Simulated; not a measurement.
# Squeezing and shearing Priceite (P2_1/c), Ca2B5H7O13 (108 atoms): runs compared

Aim: relax Priceite (P2_1/c), Ca2B5H7O13 (108 atoms), then change its volume and shape to read moduli from the stress.

Computed with an electronic-structure code: Kohn-Sham DFT, PBE+D4, PAW (set soft_2), plane waves.

### Step 1. The cell as built

The cell holds 108 atoms: 8 Ca, 20 B, 28 H and 52 O. Cell: a = 11.580 Å, b = 6.984 Å, c = 12.352 Å, α = 90.0°, β = 110.6°, γ = 90.0°. It derives from Ca2B5H7O13 (P2_1/c), repeated 1×1×1. Ca2B5H7O13, space group P2_1/c, structure from the Crystallography Open Database, 1 x 1 x 1 conventional cells; every coordinate displaced by a Gaussian of 0.02 Å; bonds to H set to neutron lengths (C-H 1.089, N-H 1.015, O-H 0.983, B-H 1.19 Å) where the listed ones are shorter.

### Step 2. The reference run

The reference is a single point at the end of the relaxation.

Every strained cell starts from the geometry of this run, and its atoms are relaxed with the cell held.

Its input, with most atom lines left out:

```yaml
crystal:
  lattice:
    - [11.58198, -0.00045, -0.00791]
    - [-0.00027, 6.97064, 4.0e-05]
    - [-4.34914, 0.00023, 11.5533]
  atoms:
    - { symbol: Ca, position: [0.00848, 0.75899, 0.58003] }
    - { symbol: Ca, position: [0.99168, 0.25901, 0.92018] }
    - { symbol: Ca, position: [0.99171, 0.2409, 0.42022] }
    - { symbol: Ca, position: [0.0085, 0.74086, 0.08004] }
    - { symbol: Ca, position: [0.3092, 0.24039, 0.37915] }
    - { symbol: Ca, position: [0.69095, 0.74042, 0.12116] }
    - { symbol: Ca, position: [0.69099, 0.75935, 0.62113] }
    [... atom lines 8 to 108 left out ...]
kpoints:
  mp_grid: { grid: [1, 2, 1] }
hamiltonian:
  xc: pbe
  dispersion: d4
scf:
  occupations: { method: fixed }
output:
  forces: true
  stress: true
  populations: true
  dos:
    method: { smearing: { sigma: 0.08 } }
    de: 0.1
    projected: { site_lists: { B: [B], Ca: [Ca], H: [H], O: [O] } }
  eigenvalues: true
  write_density: true
  write_potential: true
  volumetric_format: npy
```

```
free energy per atom   : -441.7400 eV/atom
r.m.s. force component : 0.0032 eV/Å
pressure               : -0.019 GPa
```

Filled and empty levels are parted by 5.74 eV on the run's k-points; the mesh holds the band edges only if they fold onto it, so the gap at this level can be narrower or closed, while semilocal functionals tend to narrow gaps against experiment.

### Step 3. The runs

Each row is one run, on 4 threads of Intel Xeon Platinum 8488C (Sapphire Rapids), shared host. The free energy is the program's total, comparable only between runs with the same functional, potentials and atoms.

| run | atoms | outcome | ionic steps, all passes | free energy (eV) | time | host memory (GiB) |
| --- | --- | --- | --- | --- | --- | --- |
| Single point at the start | 108 | converged | - | -47704.761 | 12 s | 2.9 |
| Cell and atoms relaxed | 108 | converged | 8 | -47707.916 | 90 s | 3.0 |
| Single point at the relaxed geometry | 108 | converged | - | -47707.916 | 23 s | 3.1 |
| Volume -3 % | 108 | converged | 6 | -47707.749 | 86 s | 3.0 |
| Volume +3 % | 108 | converged | 5 | -47707.771 | 85 s | 3.2 |
| Volume -6 % | 108 | converged | 6 | -47707.211 | 94 s | 3.0 |
| Volume +6 % | 108 | converged | 7 | -47707.400 | 2.1 min | 3.3 |
| Volume -10 % | 108 | converged | 27 | -47705.728 | 5.9 min | 2.8 |
| Stretched by 1 % along x | 108 | converged | 4 | -47707.896 | 59 s | 3.1 |
| Compressed by 1 % along x | 108 | converged | 5 | -47707.891 | 79 s | 3.1 |
| Sheared by 2 % in xy | 108 | converged | 5 | -47707.890 | 78 s | 3.1 |

In some runs the program notes that the SCF threshold is loose for the stress and the dispersion model switches parameters near this geometry. Further notices: relaxed geometry near dispersion switch.

### Step 4. Pressure against volume

Atoms are relaxed at each volume, in the scaled cell.

| volume change (%) | volume (Å³/atom) | energy change (meV/atom) | pressure (GPa) | largest move on relaxing (Å) | bonds | gap (eV) |
| --- | --- | --- | --- | --- | --- | --- |
| -10 | 7.771 | 20.26 | 8.95 | 0.20 | 168 | 6.44 |
| -6 | 8.116 | 6.52 | 4.33 | 0.13 | 168 | 6.17 |
| -3 | 8.375 | 1.54 | 1.90 | 0.07 | 168 | 5.96 |
| +0 | 8.634 | 0.00 | -0.02 | - | 168 | 5.74 |
| +3 | 8.893 | 1.34 | -1.48 | 0.07 | 168 | 5.52 |
| +6 | 9.152 | 4.77 | -2.72 | 0.16 | 168 | 5.31 |

### Step 5. Uniaxial strain and shear

Stress (GPa, compression positive) less that of the relaxed cell, atoms relaxed:

| strain | xx | yy | zz | xy | energy change (meV/atom) |
| --- | --- | --- | --- | --- | --- |
| stretched by 1 % along x | -0.449 | -0.143 | -0.222 | -0.001 | 0.18 |
| compressed by 1 % along x | 0.655 | 0.174 | 0.266 | 0.001 | 0.23 |
| sheared by 2 % in xy | 0.032 | 0.008 | 0.020 | -0.340 | 0.24 |

### Step 6. What came out

The bulk modulus, from the slope of pressure against ln V over the three points nearest the relaxed volume, is 56.5 GPa; a quadratic over all points gives a pressure derivative of about 8.7. The gap goes from 6.44 eV at the smallest volume to 5.31 eV at the largest, -6.9 eV per unit of ln V by a straight line, on the run's k-points. Stretch and compression disagree (xx stress changes of -0.45 and 0.66 GPa), so C11 is only a mean of unlike responses. In the Cartesian axes of the cell, finite differences give C11 = 55.2, C12 = 15.8, C13 = 24.4 and C66 = 17.0 GPa (the shear of 2 % is the engineering strain, εxy = 0.01).

Caveats: Strains are finite and relaxations stop at the force tolerance of the input, which can leave moduli too stiff; they are those of a static cell at zero temperature. Volumes are changed with the cell's shape held, so in an anisotropic solid the modulus lies over the one under free hydrostatic load. The program notes that the SCF threshold of the relaxations is loose for the stress. The relaxed geometry lies near a switch of the dispersion model's C6 values, so it may be an artefact of their interpolation.

The DFT runs together took 18 min of wall time.

[Logs are printed without paths, hosts, clocks, repeated set-up lines and the standing remarks that a program may print on its own settings, such as how far it seeks lower states.]

[Hosts, paths, dates, database ids (printed as entryN), source tags and the programs' standing remarks are cut or masked in the printed files.]
